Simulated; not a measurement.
**FeAs2 (Lollingite): spin-orbit coupling beyond the local functionals**

Wanted: gaps of FeAs2 (Lollingite) with and without spin-orbit coupling, with cost.

Main program and level: unnamed code; density functionals with and without spin-orbit coupling, plane waves, PAW.

**The experiments to reproduce.**

- Gap 0.2 eV: transport gap from activated resistivity above 200 K, current along a; electrical resistivity, Arrhenius fit; bulk crystal (single crystal grown by chemical vapor transport) (“Huge Thermoelectric Power Factor: FeSb2 versus FeAs2 and RuSb2”, 2009, arxiv:0910.0784).

This is a report of a sequence of runs, with most program output left out.

## 1. The structure

The structure is orthorhombic, space group Pnnm (No. 58). Conventional cell: a = 5.301 Å, b = 5.986 Å, c = 2.882 Å, α = 90.00°, β = 90.00°, γ = 90.00°. Fe has 6 As at 2.36 to 2.39 Å nearest. Nearest to As lie 3 Fe at 2.36 to 2.39 Å and 1 As at 2.49 Å. Farther neighbours are not listed.

The cell and positions come from the Crystallography Open Database and are kept as given unless a step says otherwise. The default PAW set here is soft_2. Its files were made with PBE.

## 2. HSE06, 2×2×4 mesh

This step: DFT, HSE06, plane waves, PAW.

File input.yaml:

```yaml
crystal:
  lattice:
    - [5.3012, 0.0, 0.0]
    - [0.0, 5.9858, 0.0]
    - [0.0, 0.0, 2.8822]
  atoms:
    - { symbol: Fe, position: [0.0, 0.0, 0.0] }
    - { symbol: Fe, position: [0.5, 0.5, 0.5] }
    - { symbol: As, position: [0.1763, 0.3624, 0.0] }
    - { symbol: As, position: [0.8237, 0.6376, 0.0] }
    - { symbol: As, position: [0.6763, 0.1376, 0.5] }
    - { symbol: As, position: [0.3237, 0.8624, 0.5] }
kpoints:
  mp_grid: { grid: [2, 2, 4] }
  band_path:
    path:
      - [0.0, 0.0, 0.0]
      - [0.5, 0.0, 0.0]
      - [0.5, 0.5, 0.0]
      - [0.0, 0.5, 0.0]
      - [0.0, 0.0, 0.5]
      - [0.5, 0.0, 0.5]
      - [0.5, 0.5, 0.5]
      - [0.0, 0.5, 0.5]
      - [0.0, 0.5, 0.2]
      - [0.0, 0.0, 0.3]
      - [0.0, 0.25, 0.25]
    npoints: 1
hamiltonian:
  xc: hse06
scf:
  occupations: { method: fixed }
  n_extra_bands: 6
output:
  eigenvalues: true
  write_density: true
  write_potential: true
  elf: true
  volumetric_format: npy
```

On the command line:

```bash
$ dft run input.yaml --threads 3 --pin off --max-ram 92160MiB --backend cuda --events-out ev --progress --plain --runs-dir out --devices 1 --max-vram 13GiB
```

It took 22 s on 1 × NVIDIA H100 80GB HBM3 (shared by 6 runs) with 3 threads of AMD EPYC 7R13 (Zen 3), shared host; peak memory 1.2 GiB.

This step gave:

```
gap                     : 1.326 eV
valence top at          : R
conduction bottom at    : k = (0.000, 0.000, 0.250)
least direct gap        : 1.683 eV
exact-exchange fraction : 0.25
```

The gap is indirect, with the least direct gap 0.36 eV higher.

## 3. HSE06+SOC, 2×2×4 mesh

The many-body steps leave out spin-orbit coupling, so its effect is taken from a two-component run, with twice the bands.

This step: DFT, HSE06 with spin-orbit coupling, plane waves, PAW.

Edit input.yaml of step 2 so:

```diff
@@ -31,4 +31,7 @@
 scf:
-  occupations: { method: fixed }
-  n_extra_bands: 6
+  occupations: { method: fermi_dirac, width: 0.02 }
+  n_extra_bands: 12
+magnetization:
+  noncollinear: true
+  spin_orbit: true
 output:
```

The job ended after 93 s (1 × NVIDIA H100 80GB HBM3 (shared by 6 runs) with 3 threads; peak memory 1.8 GiB).

This step gave:

```yaml
gap: 1.335 eV
valence_top_at: R
conduction_bottom_at: k = (0.000, 0.000, 0.250)
least_direct_gap: 1.683 eV
exact_exchange_fraction: 0.25
```

The gap stands +0.01 eV against HSE06.

## 4. Together

Times are wall times on 1 × NVIDIA H100 80GB HBM3 (shared by 6 runs) with 3 threads of AMD EPYC 7R13 (Zen 3), shared host, good to a factor of about two.

| level | gap (eV) | with coupling (eV) | change (eV) | time | with coupling |
| --- | --- | --- | --- | --- | --- |
| HSE06 | 1.33 | 1.33 | +0.01 | 22 s | 93 s |

## 5. Results

* HSE06: 1.33 eV
* HSE06+SOC: 1.33 eV

In words: Spin-orbit coupling changes the gap by +0.01 eV and the least direct gap by −0.0001 eV. Against experiment, by HSE06+SOC: the gap of 1.33 eV lies +1.13 eV from the measured 0.2 eV (transport, 2009). The lattice is static and excitons are left out. The runs have no spin polarisation. For a closed low-spin shell that is the natural state; where a d or f shell is open it is a constraint, and the gap is then not the crystal's own.

[Paths, hosts, dates, memory and timing lines, banners, echoed tables and standing remarks are left out of the program output.]

[Logs are printed without paths, hosts, clocks, repeated set-up lines and the standing remarks that a program may print on its own settings, such as how far it seeks lower states.]

[Runs of the session that timed out or met a known fault of the program may be left out.]

[Cells called generated may have been cut or substituted from an entry of the Crystallography Open Database or the Materials Project.]

[Hosts, paths, dates, database ids (printed as entryN), source tags and the programs' standing remarks are cut or masked in the printed files.]
